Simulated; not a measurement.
Planning a run of the program on SnS2 (P6_3mc). The input:

```yaml
crystal:
  lattice:
    - [3.6329522606, 0.0, 0.0]
    - [-1.8164761303, 3.1462289484, 0.0]
    - [0.0, 0.0, 11.4301426265]
  atoms:
    - { symbol: Sn, position: [0.3333333333, 0.6666666667, 0.6251043813] }
    - { symbol: Sn, position: [0.6666666667, 0.3333333333, 0.1251043813] }
    - { symbol: S, position: [0.6666666667, 0.3333333333, 0.7532372228] }
    - { symbol: S, position: [0.3333333333, 0.6666666667, 0.2532372228] }
    - { symbol: S, position: [0.0, 0.0, -0.0033396041] }
    - { symbol: S, position: [0.0, 0.0, 0.4966603959] }
kpoints:
  mp_grid: { grid: [6, 6, 2] }
hamiltonian:
  xc: lda
scf:
  occupations: { method: fixed }
gw:
  n_empty_bands: 389
  ecut_chi: 120
  qp_bands: [v2, c2]
  qp_kpoints: band_edges
  screening: { model: contour_deformation }
```

```sh
dft run input.yaml --threads 3 --pin off --max-ram 92160MiB --backend cuda --events-out ev --progress --plain --runs-dir out --devices 1 --max-vram 13GiB
```

Estimate wall time and host memory on 1 × NVIDIA H100 80GB HBM3 (shared by 6 runs) with 3 threads of AMD EPYC 7R13 (Zen 3), shared host.

It took 26 s; on shared hardware allow 13 s to 51 s. Peak host memory was 1.7 GiB. The sizes that set the cost: 2499 plane waves a state, 14 irreducible k points, 415 bands summed, 411 plane waves in the screening and 7 SCF cycles.

The screening grows as filled bands × empty bands × pairs of k points, times the square of the screening basis for the matrix.

[Paths, hosts, dates, memory and timing lines, banners, echoed tables and standing remarks are left out of the program output.]

[Logs are printed without paths, hosts, clocks, repeated set-up lines and the standing remarks that a program may print on its own settings, such as how far it seeks lower states.]

[Runs of the session that timed out or met a known fault of the program may be left out.]

[Cells called generated may have been cut or substituted from an entry of the Crystallography Open Database or the Materials Project.]

[Hosts, paths, dates, database ids (printed as entryN), source tags and the programs' standing remarks are cut or masked in the printed files.]
